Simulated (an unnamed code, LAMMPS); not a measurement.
# Hybrid functionals on glassy 29BaO-71TiO2 (mol %) (65 atoms)

Wanted: a ladder of functionals for glassy 29BaO-71TiO2 (mol %) (65 atoms) at one geometry.

Main program and level: unnamed code; Kohn-Sham DFT, PBE, PAW (set soft_2), plane waves.

### 1. Starting point

The cell holds 65 atoms: 7 Ba, 17 Ti and 41 O. Its edges and angles: a = 9.834 Å, b = 9.834 Å, c = 9.834 Å, α = 90.0°, β = 90.0°, γ = 90.0°. 65 atoms (7 Ba, 17 Ti, 41 O) placed at random at 4.42 g/cm³, melted at 4000 K for 10 ps at fixed volume with the Morse and Coulomb pair potential with partial charges (Pedone, Malavasi, Menziani, Cormack and Segre, J. Phys. Chem. B 110, 11780 (2006)). Quenched from 4000 K to 300 K at 10 K/ps and fixed volume, held 10 ps at zero pressure, then minimised at fixed cell.

Before any run, some limits are plain. The quench rate of 10 K/ps is many orders above laboratory rates, so the cell is likely richer in defects and strain than a real sample. The starting topology of bonds comes from the classical model, and needn't be the one that DFT or experiment would give. Sampling is at Γ alone, for a cell whose shortest periodic width is 10 Å. No spin–orbit coupling is included, so levels derived from the heavy atoms are approximate.

### 2. Making the structure

A classical potential makes the cell.

This step: classical MD, Morse and Coulomb pair potential with partial charges (Pedone, Malavasi, Menziani, Cormack and Segre, J. Phys. Chem. B 110, 11780 (2006)) (LAMMPS 22 Jul 2025 - Update 4).

Contents of in.lmp:

```
# melt-quench of Ba7Ti17O41
units metal
atom_style charge
boundary p p p
region box block 0 9.7051 0 9.7051 0 9.7051
create_box 3 box
mass 1 137.3270   # Ba
mass 2 47.8670   # Ti
mass 3 15.9990   # O
create_atoms 1 random 7 493965 NULL overlap 1.5 maxtry 2000
create_atoms 2 random 17 493972 NULL overlap 1.5 maxtry 2000
create_atoms 3 random 41 493979 NULL overlap 1.5 maxtry 2000
pair_style hybrid/overlay pedone 5.5 coul/long 8.0
pair_coeff * * coul/long
pair_coeff 1 3 pedone 0.065011 1.547596 3.393410 5   # Ba-O
pair_coeff 2 3 pedone 0.024235 2.254703 2.708943 1   # Ti-O
pair_coeff 3 3 pedone 0.042395 1.379316 3.618701 22   # O-O
set type 1 charge 1.2
set type 2 charge 2.4
set type 3 charge -1.2
kspace_style pppm 1.0e-4
neigh_modify delay 0 every 1 check yes
thermo_style custom step time temp pe press density
thermo_modify norm yes
timestep 0.002
thermo 100
min_style cg
minimize 1e-4 1e-4 200 2000
reset_timestep 0
velocity all create 4000 493966 mom yes dist gaussian
fix lim all nve/limit 0.05
fix lan all langevin 4000 4000 0.2 493967 zero yes
thermo 500
run 1000 post no
# [... 10 lines left out ...]
thermo 1666
fix md all npt temp 300 300 0.2 iso 0 0 2
run 5000 post no
unfix md
thermo 100
min_style cg
minimize 0 1e-3 2000 20000
write_dump all custom glass.dump id type xs ys zs modify sort id
```

The run is started by

```bash
$ lmp -in in.lmp -log none -nocite
```

Numbers of over 12 decimals in the logs are rounded to 6 here.

The log of the run:

```text
LAMMPS (22 Jul 2025 - Update 4)
Created orthogonal box = (0 0 0) to (9.7051 9.7051 9.7051)
Created 7 atoms
Created 17 atoms
Created 41 atoms
PPPM initialization ...
  G vector (1/distance) = 0.37623954
  grid = 10 10 10
  estimated relative force accuracy = 7.9497732e-05
   Step          Time           Temp          PotEng         Press         Density
         0   0              0             -2.2078203      740686.44      4.4160263
        68   0.136          0             -13.436213      57033.173      4.4160263
Minimization stats:
  Stopping criterion = energy tolerance
  Energy initial, next-to-last, final =
     -2.20782033922886  -13.4351780064931  -13.4362126581724
  Force two-norm initial, final = 235.38464 1.5463283
  Iterations, force evaluations = 68 79
   Step          Time           Temp          PotEng         Press         Density
[... 12 lines left out ...]
[... 1 line left out ...]
   Step          Time           Temp          PotEng         Press         Density
[... 12 lines left out ...]
   Step          Time           Temp          PotEng         Press         Density
[... 3 lines left out ...]
    194922   389.844        294.56954     -13.593991     -13805.256      4.2341119
    196000   392            259.4401      -13.591734      4859.1918      4.2452278
   Step          Time           Temp          PotEng         Press         Density
    196000   392            259.4401      -13.591731      4860.703       4.2452278
    196017   392.034        259.4401      -13.633098     -2448.6615      4.2452278
Minimization stats:
  Stopping criterion = linesearch alpha is zero
  Energy initial, next-to-last, final =
     -13.5917310255405  -13.6330978180293  -13.6330978180293
  Force two-norm initial, final = 9.4905962 0.35248893
  Iterations, force evaluations = 17 67
```

### 3. Plane-wave single point

The first run fixes the reference, at a cutoff of 420 eV.

Contents of input.yaml:

```yaml
crystal:
  lattice:
    - [9.83355, 0.0, 0.0]
    - [0.0, 9.83355, 0.0]
    - [0.0, 0.0, 9.83355]
  atoms:
    - { symbol: Ba, position: [0.96473, 0.66948, 0.57362] }
    - { symbol: Ba, position: [0.33686, 0.66266, 0.11551] }
    - { symbol: Ba, position: [0.4686, 0.21545, 0.66589] }
    - { symbol: Ba, position: [0.00648, 0.18697, 0.68254] }
    - { symbol: Ba, position: [0.1386, 0.24847, 0.3756] }
    - { symbol: Ba, position: [0.72333, 0.77646, 0.1408] }
    - { symbol: Ba, position: [0.64071, 0.16055, 0.0811] }
    - { symbol: Ti, position: [0.27889, 0.27202, 0.00229] }
    - { symbol: Ti, position: [0.61991, 0.65003, 0.49202] }
    - { symbol: Ti, position: [0.4589, 0.34924, 0.28528] }
    - { symbol: Ti, position: [0.07575, 0.86482, 0.86575] }
    - { symbol: Ti, position: [0.42188, 0.93618, 0.93407] }
    - { symbol: Ti, position: [0.42773, 0.9855, 0.30091] }
    - { symbol: Ti, position: [0.30262, 0.56317, 0.49058] }
    - { symbol: Ti, position: [0.79739, 0.3549, 0.36306] }
    - { symbol: Ti, position: [0.96997, 0.1492, 0.05839] }
    - { symbol: Ti, position: [0.83109, 0.44738, 0.91761] }
    - { symbol: Ti, position: [0.78193, 0.00161, 0.45028] }
    - { symbol: Ti, position: [0.03269, 0.54563, 0.19659] }
    - { symbol: Ti, position: [0.16294, 0.50186, 0.81185] }
    - { symbol: Ti, position: [0.72542, 0.87725, 0.77541] }
    - { symbol: Ti, position: [0.28232, 0.91426, 0.59197] }
    - { symbol: Ti, position: [0.05944, 0.90118, 0.26978] }
    - { symbol: Ti, position: [0.52235, 0.60261, 0.79571] }
    - { symbol: O, position: [0.12074, 0.6796, 0.84498] }
    - { symbol: O, position: [0.39256, 0.3677, 0.11608] }
    - { symbol: O, position: [0.03348, 0.72837, 0.22279] }
    - { symbol: O, position: [0.41931, 0.16863, 0.29097] }
    - { symbol: O, position: [0.65693, 0.01789, 0.3199] }
    - { symbol: O, position: [0.5168, 0.7373, 0.92265] }
    - { symbol: O, position: [0.3926, 0.13506, 0.94762] }
    - { symbol: O, position: [0.86359, 0.53665, 0.07447] }
    - { symbol: O, position: [0.95923, 0.46772, 0.79218] }
    - { symbol: O, position: [0.72032, 0.49142, 0.49131] }
    - { symbol: O, position: [0.94262, 0.46642, 0.33769] }
    - { symbol: O, position: [0.74065, 0.77786, 0.43327] }
    - { symbol: O, position: [0.3917, 0.39556, 0.4441] }
    - { symbol: O, position: [0.14362, 0.20272, 0.10304] }
    - { symbol: O, position: [0.62634, 0.97832, 0.88764] }
    - { symbol: O, position: [0.36104, 0.52458, 0.8455] }
    - { symbol: O, position: [0.24846, 0.74162, 0.51278] }
    - { symbol: O, position: [0.65892, 0.48243, 0.85778] }
    - { symbol: O, position: [0.81297, 0.2051, 0.47257] }
    - { symbol: O, position: [0.3894, 0.91875, 0.74701] }
    - { symbol: O, position: [0.20403, 0.5344, 0.32343] }
    - { symbol: O, position: [0.46954, 0.59716, 0.60745] }
    - { symbol: O, position: [0.23294, 0.94602, 0.28694] }
    - { symbol: O, position: [0.66737, 0.71995, 0.69639] }
    - { symbol: O, position: [0.85597, 0.26622, 0.95095] }
    - { symbol: O, position: [0.63778, 0.35604, 0.27149] }
    - { symbol: O, position: [0.46662, 0.9252, 0.12943] }
    - { symbol: O, position: [0.19893, 0.317, 0.84622] }
    - { symbol: O, position: [0.50857, 0.63414, 0.3421] }
    - { symbol: O, position: [0.18588, 0.49242, 0.61969] }
    - { symbol: O, position: [0.9498, 0.98342, 0.14857] }
    - { symbol: O, position: [0.23695, 0.88578, 0.97045] }
    - { symbol: O, position: [0.1128, 0.89963, 0.68744] }
    - { symbol: O, position: [0.12847, 0.48293, 0.05393] }
    - { symbol: O, position: [0.75717, 0.98367, 0.63181] }
    - { symbol: O, position: [0.87841, 0.82237, 0.85709] }
    - { symbol: O, position: [0.9603, 0.95836, 0.4133] }
    - { symbol: O, position: [0.01947, 0.04643, 0.9077] }
    - { symbol: O, position: [0.24514, 0.09564, 0.56048] }
    - { symbol: O, position: [0.44015, 0.92708, 0.47188] }
    - { symbol: O, position: [0.88993, 0.23896, 0.21305] }
kpoints:
  mp_grid: { grid: [1, 1, 1] }
hamiltonian:
  xc: pbe
scf:
  occupations: { method: fixed }
output:
  forces: true
  stress: true
  populations: true
  dos:
    method: { smearing: { sigma: 0.08 } }
    de: 0.1
    projected: { site_lists: { Ba: [Ba], O: [O], Ti: [Ti] } }
  eigenvalues: true
  write_density: true
  write_potential: true
  volumetric_format: npy
```

The run is started by

```bash
$ dft run input.yaml --threads 4 --pin off --max-ram 8192MiB --backend cpu --events-out ev --progress --plain --runs-dir out
```

The log of the run:

```text
Engine: dft, aarch64-unknown-linux-gnu
Pseudopotentials: kind: paw
Pseudopotential: Ba, paw, valence charge 10, recommended cutoff 420 eV (normal), Ba.paw
Pseudopotential: Ti, paw, valence charge 12, recommended cutoff 420 eV (normal), Ti.paw
Pseudopotential: O, paw, valence charge 6, recommended cutoff 420 eV (normal), O.paw
[... 5 lines on functional and potentials left out ...]
Crystal: 65 atoms, lattice volume = 950.892 Å³
Basis set: ecut = 420 eV, 18805 PW (Γ), exchange–correlation on 144×144×144 points (8 copies of the dense FFT grid, shifted against one another)
Bands: 325, of which v1, the nominal top of the filled ones, is band 260 counted from 1 (259 counted from 0)
Symmetry: 1 space group operations
Space group: P1 (ITA 1), of the structure as read, at distance tolerance 9.8e-5 Å
k-points: 1
[... 7 lines on functional and potentials left out ...]
Initial density: superposition of atomic densities (neutral atoms: chi_scale 0, normalization atom), corrected by the library's trained network
Initial wavefunctions: pseudopotential atomic-orbital guess
Functional: x = pbe(κ = 0.804, μ = 0.219515), c = pbe(β = 0.066725)
SCF iter   1: F=—  HF=-107496.772566 eV  |F-HF|=—  |Δ(HF+E_count)|=         —  Δρ=4.35e-3  dr2=1.95e-1  ethr=1.77e-3  ⟨swp⟩=5.0  Hψ=1140  notcnv=0  defer=62
preconditioner: auto → Resta (q_TF=auto, 2.467 Å⁻¹)  ε∞=5.8  [insulator: Δε(μ)=2.658 eV  Ē_g=10.579 eV  n_scr=250 (ndim 8)  ℏωp=23.2 eV  f_vac=0.074  ε∞_Penn≈5.8]
SCF iter   2: F=—  HF=-107496.751483 eV  |F-HF|=—  |Δ(HF+E_count)|=   2.11e-2  Δρ=2.38e-3  dr2=4.18e-2  ethr=3.74e-5  ⟨swp⟩=2.0  Hψ=499  notcnv=0  defer=63
SCF iter   3: F=—  HF=-107496.749364 eV  |F-HF|=—  |Δ(HF+E_count)|=   2.12e-3  Δρ=1.16e-3  dr2=1.53e-2  ethr=8.03e-6  ⟨swp⟩=3.0  Hψ=396  notcnv=0  defer=63
SCF iter   4: F=—  HF=-107496.749003 eV  |F-HF|=—  |Δ(HF+E_count)|=   3.60e-4  Δρ=4.35e-4  dr2=2.87e-3  ethr=2.93e-6  ⟨swp⟩=2.0  Hψ=525  notcnv=0  defer=63
SCF iter   5: F=—  HF=-107496.748815 eV  |F-HF|=—  |Δ(HF+E_count)|=   1.88e-4  Δρ=2.40e-4  dr2=6.81e-4  ethr=5.53e-7  ⟨swp⟩=2.0  Hψ=531  notcnv=0  defer=63
SCF iter   6: F=—  HF=-107496.748831 eV  |F-HF|=—  |Δ(HF+E_count)|=   1.63e-5  Δρ=1.27e-4  dr2=1.65e-4  ethr=1.31e-7  ⟨swp⟩=2.0  Hψ=414  notcnv=0  defer=61
SCF iter   7: F=—  HF=-107496.748836 eV  |F-HF|=—  |Δ(HF+E_count)|=   4.73e-6  Δρ=5.85e-5  dr2=3.57e-5  ethr=3.18e-8  ⟨swp⟩=2.0  Hψ=431  notcnv=0  defer=57
SCF iter   8: F=—  HF=-107496.750604 eV  |F-HF|=—  |Δ(HF+E_count)|=   1.77e-3  Δρ=2.53e-5  dr2=6.80e-6  ethr=6.87e-9  ⟨swp⟩=2.0  Hψ=567  notcnv=0  defer=58
SCF iter   9: F=—  HF=-107496.750607 eV  |F-HF|=—  |Δ(HF+E_count)|=   3.51e-6  Δρ=1.29e-5  dr2=1.74e-6  ethr=1.31e-9  ⟨swp⟩=2.0  Hψ=523  notcnv=0  defer=58
SCF iter  10: F=—  HF=-107496.750608 eV  |F-HF|=—  |Δ(HF+E_count)|=   7.18e-7  Δρ=7.10e-6  dr2=5.65e-7  ethr=3.35e-10  ⟨swp⟩=2.0  Hψ=527  notcnv=0  defer=58
SCF iter  11: F=-107496.750608 eV  HF=-107496.750608 eV  |F-HF|=3.29e-8  |Δ(HF+E_count)|=   1.07e-7  Δρ=2.85e-6  dr2=9.40e-8  ethr=1.92e-11  ⟨swp⟩=16.0  Hψ=3124  notcnv=0
SCF 1 converged in 11 iterations: F = -107496.750608 eV  dr2 = 9.40e-8
  greatest PAW one-centre occupation: 0.999 electrons in one spin orbital (limit 2), on the Ti atom at site 21 (counted from 0), in its partial waves of l = 0
SCF converged after 11 iterations
Free energy (F): -107496.750608 eV
Harris-Foulkes:  -107496.750608 eV  (|F-HF|=3.29e-8)
Internal energy: -107496.750608 eV  (E = F + TS)
E sigma→0 (E₀):  -107496.750608 eV
Fermi energy:    6.998271 eV
--- Per-component energies (eV) ---
  E_band       = -4322.048658
  E_kinetic    = 13023.155535
  E_local      = -41921.821637  (includes V_loc(G=0)·N_el)
  E_nonlocal   = 2423.352255
  E_hartree    = 16819.254824
  E_xc         = -5887.875773
  E_vxc        = -6919.177994  (∫ρ·V_xc dr)
  E_paw        = -60837.021404  (= ΣΔE_a)
  E_vpaw       = -4566.169600  (= ΣTr[D̂ρ^β])
  E_aug_tail   = 0.101798  (compensation charges beyond the density's cutoff)
  E_ewald      = -31115.896206
  E_smearing   = -0.000000  (= −TS)
  E_closure    = 0.000000  (closes the sum)
  Σ components = -107496.750608   (vs F -107496.750608, Δ=0.00e0)
--- Forces (eV/Å), atoms counted from 1 ---
  atom   1  Ba    -0.20991046     0.08728523     0.06061122
  atom   2  Ba    -0.18200303    -0.38172371    -0.02533362
  atom   3  Ba    -0.58796842    -0.34476765    -0.19419332
  atom   4  Ba    -0.12861193    -0.70564277     1.52458527
  atom   5  Ba     0.27704745     0.06493930    -1.12393288
  atom   6  Ba     0.08805602    -0.31376173     0.30384705
  atom   7  Ba    -0.02266610     0.23259835     0.20659335
  atom   8  Ti    -0.50108207    -0.12267789     0.24616677
  atom   9  Ti    -0.19473167    -0.52232431    -0.91651870
  atom  10  Ti     0.17118508     0.72552131     0.45131503
  atom  11  Ti     0.29766551     0.37442035    -0.88280601
  atom  12  Ti    -1.14542722    -0.57836081    -0.99685936
  atom  13  Ti    -0.25015860    -0.18295423     1.36491979
  atom  14  Ti     0.07413645     1.77902877    -0.70491828
[...]
atom  64  O      0.52403590    -0.12184776    -0.04773429
  atom  65  O     -0.26393520    -0.02587849     0.16907886
  max |Σ_I F_I| component: 6.25e-5 eV/Å
--- Stress (GPa, compression-positive) ---
        2.286268       1.220226      -1.577007
        1.220225       3.881358      -1.862340
       -1.577007      -1.862340       3.524998
  P = ⅓ Tr σ = 3.2309 GPa (32.309 kbar)
--- Band table (eV) ---
  k-point 0: bands = ["-49.6870", "-49.3952", "-49.3289", "-49.3272", [... 309 levels ...], "11.9499", "11.9869", "12.0384", "12.0701", "12.1118", "12.1451", "12.2215", "12.2381", "12.2910", "12.3145", "12.3368", "12.3608"]
--- Löwdin populations: 65 sites ---
  site symbol       q [e]
     0     Ba      8.2231
     1     Ba      8.2302
     2     Ba      8.2082
[...]
64      O      6.8426
  spilling = 0.006191 (of n_electrons = 520.000000)
```

Run time: 17 s. Hardware: 4 threads of Arm Neoverse V1, shared host; peak memory 1.3 GiB.

The run gave:

* free energy: -107496.7506 eV
* free energy per atom: -1653.7962 eV/atom
* SCF cycles: 11
* pressure: 3.231 GPa
* r.m.s. force component: 0.6576 eV/Å
* longest force: 2.189 eV/Å
* Fermi energy: 6.998 eV
* gap (highest filled to lowest empty level): 2.585 eV
* spilling of the projection: 0.006191

The r.m.s. force component of 0.66 eV/Å and the pressure of 3.2 GPa set the scale for the differences below.

[end of part 1 of 3]

[Logs are printed without paths, hosts, clocks, repeated set-up lines and the standing remarks that a program may print on its own settings, such as how far it seeks lower states.]

[Hosts, paths, dates, database ids (printed as entryN), source tags and the programs' standing remarks are cut or masked in the printed files.]
